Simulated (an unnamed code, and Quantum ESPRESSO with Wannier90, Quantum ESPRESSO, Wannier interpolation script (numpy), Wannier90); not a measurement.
## NbH: Hall conductivities by two programs

Aim: run one cell of NbH through two programs and see how far the Hall conductivities agree.

Main program and level: unnamed code, and Quantum ESPRESSO with Wannier90; PBE, plane waves, spinors with spin–orbit coupling; Wannier interpolation.

**1. The structure**

Symmetry: I4/mmm, No. 139, tetragonal system. Conventional cell: a = 3.214 Å, b = 3.214 Å, c = 3.969 Å, α = 90.00°, β = 90.00°, γ = 90.00°. Nb has 6 H at 1.98 to 2.27 Å nearest. Nearest to H lie 6 Nb at 1.98 to 2.27 Å. Farther neighbours are not listed.

As a file:

```cif
data_structure
_symmetry_space_group_name_H-M 'P 1'
_symmetry_Int_Tables_number 1
_cell_length_a 3.0170
_cell_length_b 3.0170
_cell_length_c 3.0170
_cell_angle_alpha 115.632
_cell_angle_beta 115.632
_cell_angle_gamma 97.749
_cell_volume 20.50
loop_
_atom_site_label
_atom_site_type_symbol
_atom_site_fract_x
_atom_site_fract_y
_atom_site_fract_z
_atom_site_occupancy
Nb1 Nb 0.00000 0.00000 0.00000 1
H2 H 0.50000 0.50000 0.00000 1
```

The cell is taken from the Materials Project. The cell comes from a database of computed structures and need not be a phase that has been made.

**2. The state with spin–orbit coupling, the unnamed code**

A spin Hall current needs spin–orbit coupling here, so the states are spinors from the start. The run fixes the density and the energy scale for the windows of the Wannier step. A path through the zone is solved too, as a test for the model.

input.yaml

```yaml
crystal:
  lattice:
    - [-1.606964, 1.606964, 1.984301]
    - [1.606964, -1.606964, 1.984301]
    - [1.606964, 1.606964, -1.984301]
  atoms:
    - { symbol: Nb, position: [0.0, 0.0, 0.0] }
    - { symbol: H, position: [0.5, 0.5, 0.0] }
kpoints:
  mp_grid: { grid: [9, 9, 9] }
  band_path:
    path:
      - [0.0, 0.0, 0.0]
      - [0.0, 0.0, 0.5]
      - [0.25, 0.25, 0.25]
      - [0.0, 0.5, 0.0]
      - [0.0, 0.0, 0.0]
      - [0.5, 0.5, -0.5]
    npoints: 15
scf:
  occupations: { method: fermi_dirac, width: 0.05 }
  n_extra_bands: 16
  max_iter: 120
hamiltonian:
  xc: pbe
magnetization:
  noncollinear: true
  spin_orbit: true
output:
  write_bands: true
  eigenvalues: true
checkpoint:
  write: ck
```

Command:

```
dft run input.yaml --threads 2 --pin off --max-ram 6144MiB --backend cpu --events-out ev --progress --plain --runs-dir out
```

Numbers of over 12 decimals in the logs are rounded to 6 here.

Log:

```text
scf.n_extra_bands = 16 over 14 filled bands (N_el = 14.0): the run solves 30 bands
Engine: dft, aarch64-unknown-linux-gnu
Pseudopotentials: kind: paw_fr
Pseudopotential: Nb, paw_fr, valence charge 13, recommended cutoff 420 eV (normal), Nb.paw#standard-fr
Pseudopotential: H, paw_fr, valence charge 1, recommended cutoff 420 eV (normal), H.paw#standard-fr
Functional definition: PBE
[...]
k-point 0: bands = [... 10 lower, 16.1754, 16.1754, 16.2410, 16.2410, 17.5664, 17.5664, 17.8745, 17.8745, ... 12 higher]
  k-point 1: bands = [... 10 lower, 15.8087, 15.8087, 16.6108, 16.6108, 17.3020, 17.3020, 17.7825, 17.7825, ... 12 higher]
  k-point 2: bands = [... 10 lower, 14.9593, 14.9593, 16.1572, 16.1572, 17.7800, 17.7800, 18.3625, 18.3625, ... 12 higher]
  k-point 74: bands = [... 10 lower, 13.4515, 13.4515, 19.1771, 19.1771, 19.9262, 19.9262, 20.9779, 20.9779, ... 12 higher]
[key lines of the parts left out:]
SCF converged after 7 iterations
Magnetization: |M| = 0.0000 μB,  M = (+0.0000, +0.0000, +0.0000) μB
Free energy (F): -4569.429785 eV
Fermi energy:    16.916645 eV
```

The job ended after 4.9 s (2 threads of Arm Neoverse V2, shared host; peak memory 0.36 GiB).

Read from the output:

```
Fermi energy : 16.92 eV
```

The run, held to time reversal, converged; its Fermi energy lies at 16.92 eV on this program's zero.

**3. The Wannier set**

Hall sums need up to millions of k-points, far too many to solve directly. Wannier functions carry the Hamiltonian from a coarse mesh to any point. States in the frozen window are kept exactly on the mesh, and the wide outer window gives the s and p orbitals states to project on.

Trial orbitals: Nb 5s, Nb 5p, Nb 4d and H 1s (20 spinor functions). The windows are counted from the Fermi energy of the run before: outer to 48.0 eV above it, frozen to 3.0 eV.

input.yaml, the sections that differ from step 2:

```yaml
kpoints:
  mp_grid: { grid: [9, 9, 9] }
checkpoint:
  read: ck
output:
  wannier:
    kmesh: [6, 6, 6]
    projections:
      - { species: Nb, l: s, shell: 5 }
      - { species: Nb, l: p, shell: 5 }
      - { species: Nb, l: d, shell: 4 }
      - { species: H, l: s, shell: 1 }
    seedname: w
    disentanglement: { window: [7.18, 64.92], frozen_window: [7.18, 19.92] }
# crystal, scf, hamiltonian, magnetization: as in step 2
```

Log:

```text
Nb: the file doesn't list 5p, so it is added from the neutral free atom; the dataset's partial waves leave at most 1.7e-3 of an orbital's norm unspanned inside its sphere
[...]
Crystal: 2 atoms, lattice volume = 20.497 Å³
Basis set: ecut = 420 eV, 395 PW (Γ)
Bands: 30, of which v1, the nominal top of the filled ones, is band 14 counted from 1 (13 counted from 0)
[...]
k-point 0: bands = [... 10 lower, 16.1754, 16.1754, 16.2410, 16.2410, 17.5664, 17.5664, 17.8745, 17.8745, ... 12 higher]
  k-point 1: bands = [... 10 lower, 15.8087, 15.8087, 16.6108, 16.6108, 17.3020, 17.3020, 17.7825, 17.7825, ... 12 higher]
  k-point 2: bands = [... 10 lower, 14.9593, 14.9593, 16.1572, 16.1572, 17.7800, 17.7800, 18.3625, 18.3625, ... 12 higher]
  k-point 74: bands = [... 10 lower, 13.4515, 13.4515, 19.1771, 19.1771, 19.9262, 19.9262, 20.9779, 20.9779, ... 12 higher]
[key lines of the parts left out:]
SCF converged after 2 iterations
Magnetization: |M| = 0.0000 μB,  M = (+0.0000, +0.0000, +0.0000) μB
Free energy (F): -4569.429785 eV
Fermi energy:    16.916642 eV
```

Elapsed: 19 s, on 2 threads; peak memory 0.76 GiB.

The run wrote the overlaps, projections and energies for the next step.

**4. Berry-phase sums**

The spin Berry curvature peaks sharply where spin–orbit coupling splits states near the Fermi energy, so the sum is repeated on finer meshes, and a temperature smooths the occupation step.

A script picks the subspace from the projections, lowers the spread by a short descent, and takes spin and orbital operators from the orthonormalised projections. Pairs of states closer than 0.02 eV are damped in the spin and orbital sums (the key broadening serves the optics alone). Meshes are rounded to multiples of the Wannier mesh, and the results are averaged over the point group, which imposes its zeros and equalities. The tops of the windows are set anew from the energies on the Wannier mesh. 

berry.in

```
seed = w
model = projections
fermi_energy = 16.91664
temperature = 100
threads = 2
electrons = 6
meshes = 30 30 30  72 72 72  102 102 102
reduce_mesh = true
outer_window = 7.18 64.32
frozen_window = 7.18 19.92
subspace_iterations = 15
spread_steps = 150
start = atomic
broadening = 0.1
bands_file = bands.tsv
path = 0 0 0  0 -0 0.5  0.25 0.25 0.25  0 0.5 -0  0 0 0  0.5 0.5 -0.5
check_window = 1.5
```

Command:

```
python berry.py berry.in
```

Log:

```text
Wannier interpolation of Berry-phase quantities

 bands 64, functions 20, k-points 216 (6 6 6), neighbours 12
 states in the outer window: 46 to 54; frozen: 4 to 12
 subspace: Omega_I = 17.2103 A^2 after 15 iterations; least singular value of the projections 4.25e-02; spread descent 47 steps; share on the trial orbitals 0.9842
 total spread 27.8665 A^2
   n      centre (A)                     spread (A^2)
   1    0.0000    0.0000    0.0000     1.8692
   2    0.0000    0.0000    0.0000     1.8692
   3    0.0000    0.0000    0.0000     1.9853
   4    0.0000    0.0000    0.0000     1.9853
   5    0.0000    0.0000    0.0000     1.9685
   6    0.0000    0.0000    0.0000     1.9685
[...]
sums are averaged over 32 operations of the point group (16 with time reversal)
 Fermi level of the model for 6 electrons at 100 K: 16.9500 eV (+33 meV from the typed one)

 bands on the path within 1.5 eV of the Fermi level: miss against the run's own, r.m.s. 12.4 meV, largest 57 meV (590 levels)
 model ready after 17 s

 anomalous Hall conductivity at the Fermi level (S/cm)
   mesh            T = 0: yz          zx          xy    |  T: yz          zx          xy       seconds   points summed
   30   30   30          0.0         0.0         0.0  |         0.0         0.0         0.0       8.4     27000
   72   72   72          0.0         0.0         0.0  |         0.0         0.0         0.0      11.0     35208
  102  102  102          0.0         0.0         0.0  |         0.0         0.0         0.0      26.9     87480
 mesh 30 30 30: spin Hall z:xy x:yz y:zx    -366.0    -566.5    -603.2; orbital    3736.3    4046.1    4547.1; Nernst   0.000   0.000   0.000
 mesh 72 72 72: spin Hall z:xy x:yz y:zx    -369.3    -576.6    -612.9; orbital    3734.8    4044.4    4544.7; Nernst   0.000   0.000   0.000
 mesh 102 102 102: spin Hall z:xy x:yz y:zx    -370.3    -575.8    -612.4; orbital    3730.3    4045.4    4547.3; Nernst   0.000   0.000   0.000
 largest part removed by the averaging on the shifted mesh 30 30 30 (noise of model and mesh): ahc 0, shc 17, ohc 111

 at the Fermi level, T = 100 K: states below 6.001, density of states 1.243 /eV a cell
[...]
plasma energies xx yy zz (eV):    6.549    6.549    5.687
[...]
spin Hall conductivity ((hbar/e) S/cm); rows current, columns field
   x         0.0        0.0        0.0
             0.0        0.0     -575.8
             0.0      612.4        0.0
   y         0.0        0.0      575.8
             0.0        0.0        0.0
          -612.4        0.0        0.0
   z         0.0     -370.3        0.0
           370.3        0.0        0.0
             0.0        0.0        0.0
 orbital (atom-centred) Hall conductivity ((hbar/e) S/cm); rows current, columns field
   x         0.0        0.0        0.0
             0.0        0.0     4045.4
             0.0    -4547.3        0.0
   y         0.0        0.0    -4045.4
             0.0        0.0        0.0
          4547.3        0.0        0.0
   z         0.0     3730.3        0.0
         -3730.3        0.0        0.0
             0.0        0.0        0.0
[...]
done after 63 s
```

Wall time 63 s (2 threads); peak memory 0.82 GiB; 1.9 min of CPU time.

Counting electrons on the dense mesh moves the Fermi energy by +33 meV from the typed one; the mesh and smearing of the self-consistent run and the miss of the model all enter. All sums of the script use the moved value.

The model follows the run's bands within 1.5 eV of the Fermi energy to 12 meV r.m.s. and 57 meV at worst, inside the 50 and 400 meV that were set as limits.

On the meshes from coarse to fine the spin Hall component z:xy at 100 K reads -366, -369 and -370 (hbar/e) S/cm. The last step changes it by under 1 %, so at the Fermi energy the sum has settled for this model.

T = 100 K, mesh [102, 102, 102]. Table of spin Hall conductivity by shift of the Fermi energy, zero at the neutral filling; values in (hbar/e) S/cm:

```csv
shift of the Fermi energy (eV),z:xy,x:yz,y:zx
-1.50,-74.5,-93.2,-91.7
-1.35,-71.5,-158,-159
-1.20,-89.7,-92.5,-91.6
-1.05,-119,-115,-113
-0.95,-155,-142,-139
-0.80,-307,-218,-207
-0.65,-507,-504,-479
-0.50,-557,-766,-749
-0.35,-765,-869,-874
-0.20,-684,-830,-865
-0.05,-426,-669,-705
0.00,-370,-576,-612
0.05,-311,-474,-510
0.20,-180,-351,-378
0.35,-186,-266,-276
0.50,-275,-216,-227
0.65,-558,-223,-214
0.80,-359,-216,-195
0.95,-162,-169,-139
1.05,-110,-152,-116
1.20,-66,-154,-120
1.35,-23.8,-260,-225
1.50,-20.8,-272,-237
```

**5. Self-consistent run, Quantum ESPRESSO**

The second program starts from the same cell.

scf.in

```
&control
  calculation = 'scf', prefix = 'w', outdir = './tmp', pseudo_dir = './pseudo'
/
&system
  ibrav = 0, nat = 2, ntyp = 2
  ecutwfc = 56
  occupations = 'smearing', smearing = 'gauss', degauss = 0.009996
  nbnd = 31
  noncolin = .true., lspinorb = .true.
/
&electrons
  conv_thr = 1e-09, mixing_beta = 0.4, mixing_mode = 'plain', electron_maxstep = 100
/
CELL_PARAMETERS angstrom
 -1.60696400 1.60696400 1.98430100
 1.60696400 -1.60696400 1.98430100
 1.60696400 1.60696400 -1.98430100
ATOMIC_SPECIES
 Nb 1.0 Nb.upf
 H 1.0 H.upf
ATOMIC_POSITIONS crystal
 Nb 0.00000000 0.00000000 0.00000000
 H 0.50000000 0.50000000 0.00000000
K_POINTS automatic
 9 9 9 0 0 0
```

Command:

```
OMP_NUM_THREADS=1 mpirun -n 2 pw.x -nk 2 -in scf.in > scf.out
```

Log:

```text
[excerpt: banner, timings and solver notes left out]
Program PWSCF v.7.5 starts
     bravais-lattice index     =            0
     lattice parameter (alat)  =       5.7012  a.u.
     unit-cell volume          =     138.3173 (a.u.)^3
     number of atoms/cell      =            2
     number of atomic types    =            2
     number of electrons       =        14.00
     number of Kohn-Sham states=           31
[...]
Called by electrons:
     Called by c_bands:
     Called by *egterg:
     Called by h_psi:
     General routines
     Parallel routines
=------------------------------------------------------------------------------=
   JOB DONE.
=------------------------------------------------------------------------------=
=------------------------------------------------------------------------------=
   JOB DONE.
=------------------------------------------------------------------------------=
[key lines of the parts left out:]
!    total energy              =    -125.74292295 Ry
the Fermi energy is    17.0986 ev
convergence has been achieved in   8 iterations
```

This step gave:

```yaml
fermi_energy: 17.10 eV
```

The run, held to time reversal, converged; its Fermi energy lies at 17.10 eV on this program's zero.

**6. Non-self-consistent run**

This interface needs every point of a uniform mesh, without symmetry, and many empty states for the outer window.

nscf.in

```
&control
  calculation = 'nscf', prefix = 'w', outdir = './tmp', pseudo_dir = './pseudo', verbosity = 'low'
/
&system
  ibrav = 0, nat = 2, ntyp = 2
  ecutwfc = 56
  occupations = 'smearing', smearing = 'gauss', degauss = 0.009996
  nbnd = 50
  noncolin = .true., lspinorb = .true.
  nosym = .true., noinv = .true.
/
&electrons
  conv_thr = 1e-09, mixing_beta = 0.4, mixing_mode = 'plain', electron_maxstep = 100, diago_full_acc = .true.
/
CELL_PARAMETERS angstrom
 -1.60696400 1.60696400 1.98430100
 1.60696400 -1.60696400 1.98430100
 1.60696400 1.60696400 -1.98430100
ATOMIC_SPECIES
 Nb 1.0 Nb.upf
 H 1.0 H.upf
ATOMIC_POSITIONS crystal
 Nb 0.00000000 0.00000000 0.00000000
 H 0.50000000 0.50000000 0.00000000
K_POINTS crystal
216
 0.0000000000 0.0000000000 0.0000000000 0.00462963
 0.0000000000 0.0000000000 0.1666666667 0.00462963
 0.0000000000 0.0000000000 0.3333333333 0.00462963
 ... (the rest of the uniform mesh)
```

Command:

```
OMP_NUM_THREADS=1 mpirun -n 2 pw.x -nk 2 -in nscf.in > nscf.out
```

Log:

```text
[excerpt: banner, timings and solver notes left out]
[banner, memory and clock lines left out]
     bravais-lattice index     =            0
     lattice parameter (alat)  =       5.7012  a.u.
     unit-cell volume          =     138.3173 (a.u.)^3
     number of atoms/cell      =            2
     number of atomic types    =            2
     number of electrons       =        14.00
     number of Kohn-Sham states=           50
     kinetic-energy cutoff     =      56.0000  Ry
     charge density cutoff     =     224.0000  Ry
[...]
Dense  grid:     7821 G-vectors     FFT dimensions: (  27,  27,  27)
     The potential is recalculated from file :
     ./tmp/w.save/charge-density
     Starting wfcs are   22 randomized atomic wfcs +   28 random wfcs
     Band Structure Calculation
     End of band structure calculation
     Number of k-points >= 100: set verbosity='high' to print the bands.
     the Fermi energy is    16.9630 ev
     (compare with:    17.0986 eV, computed in scf)
     XML data file, pseudopotentials, collected wavefunctions
```

Hardware: 2 MPI ranks.

**7. The interface to Wannier90**

Overlaps between neighbouring points give spreads and the position operator; the spin matrices serve the spin current.

pw2wan.in

```
&inputpp
  outdir = './tmp', prefix = 'w', seedname = 'w'
  write_mmn = .true., write_amn = .true., write_spn = .true., spn_formatted = .true.
/
```

Command:

```
OMP_NUM_THREADS=1 mpirun -n 2 pw2wannier90.x -in pw2wan.in > pw2wannier90.out
```

Log:

```text
[excerpt: banner, timings and solver notes left out]
[banner, memory and clock lines left out]
     Reading nscf_save data
     ./tmp/w.save/
     IMPORTANT: XC functional enforced from input :
     Exchange-correlation= PBE
                           (   1   4   3   4   0   0   0)
     Any further DFT definition will be discarded
     Please, verify this is what you really want
     Reading collected, re-writing distributed wavefunctions
      Spin CASE ( non-collinear )
  Wannier mode is: standalone
  -----------------
  *** Reading nnkp
  -----------------
[...]
0.000000    0.000000    0.000000  1  1  1    1.000000
[... cut ...]
  *** Compute  A projections
  Number of local k points =      216
  AMN calculated
  ---------------
  *** Compute  M
  ---------------
  Number of local k points =      216
  MMN calculated
  ------------------
  *** Compute  Spin
  ------------------
  Number of local k points =      216
  SPIN calculated
  *** Orbital terms are not computed
  *** SHC terms are not computed
  ----------------
  *** Write bands
  ----------------
  *** Plot info is not printed
  *** Parity info is not printed
  ------------
  *** Stop pp
  ------------
     Internal routines:
     Internal routines:
```

Hardware: 2 MPI ranks.

**8. Wannier90**

The subspace is chosen for smoothness across the zone with the frozen states kept; with no localisation steps the functions are the projections of the trial orbitals on that subspace.

w.win

```
num_wann = 20
num_bands = 42
exclude_bands = 1-8
dis_win_max = 53.48
dis_froz_max = 20.1
dis_num_iter = 40
dis_conv_tol = 1e-7
dis_mix_ratio = 0.8
num_iter = 0
conv_tol = 1e-6
conv_window = 4
num_print_cycles = 50
guiding_centres = true
spinors = true
spn_formatted = true
write_u_matrices = true
begin projections
f=0.000000,0.000000,0.000000:s;p;d
f=0.500000,0.500000,0.000000:s
end projections
begin unit_cell_cart
ang
 -1.60696400 1.60696400 1.98430100
 1.60696400 -1.60696400 1.98430100
 1.60696400 1.60696400 -1.98430100
end unit_cell_cart
begin atoms_frac
Nb 0.00000000 0.00000000 0.00000000
H 0.50000000 0.50000000 0.00000000
end atoms_frac
mp_grid = 6 6 6
begin kpoints
 0.0000000000 0.0000000000 0.0000000000
 0.0000000000 0.0000000000 0.1666666667
 0.0000000000 0.0000000000 0.3333333333
 ... (the rest of the uniform mesh)
end kpoints
```

Command:

```
OMP_NUM_THREADS=1 mpirun -n 2 wannier90.x w > wannier90.out
```

Log:

```text
[excerpt: banners, tables of k-points and intermediate centres left out]
                                    SYSTEM
                                    ------
                              Lattice Vectors (Ang)
                    a_1    -1.606964   1.606964   1.984301
                    a_2     1.606964  -1.606964   1.984301
                    a_3     1.606964   1.606964  -1.984301
                   Unit Cell Volume:      20.49651  (Ang^3)
                        Reciprocal-Space Vectors (Ang^-1)
                    b_1     0.000000   1.954986   1.583224
[...]
 All done: wannier90 exiting
```

Wannier90's subspace iteration was stopped at its cap, which is common practice; the check of the interpolation is the first test of the model.

Read from the output:

```yaml
gauge_invariant_spread: 19.36 Å²
diagonal_spread: 2.79e-4 Å²
off_diagonal_spread: 13.30 Å²
total_spread: 32.66 Å²
```

Interpolated by postw90 (geninterp) along a path through the zone, the model misses the run's bands near the Fermi energy by 18 meV r.m.s. (73 meV at most).

(Part 1 of 2 ends here.)

[Logs and program files are shortened in this print: banners, set-up blocks, solver, clock and traceback lines can be left out without a mark of their own.]

[Logs are printed without paths, hosts, clocks, repeated set-up lines and the standing remarks that a program may print on its own settings, such as how far it seeks lower states.]

[Hosts, paths, dates, database ids (printed as entryN), source tags and the programs' standing remarks are cut or masked in the printed files.]

[Where a cell is said to come from a database of computed structures, the database is the Materials Project.]

[Lattice constants of own cells that a recipe calls measured were typed without a cited source.]
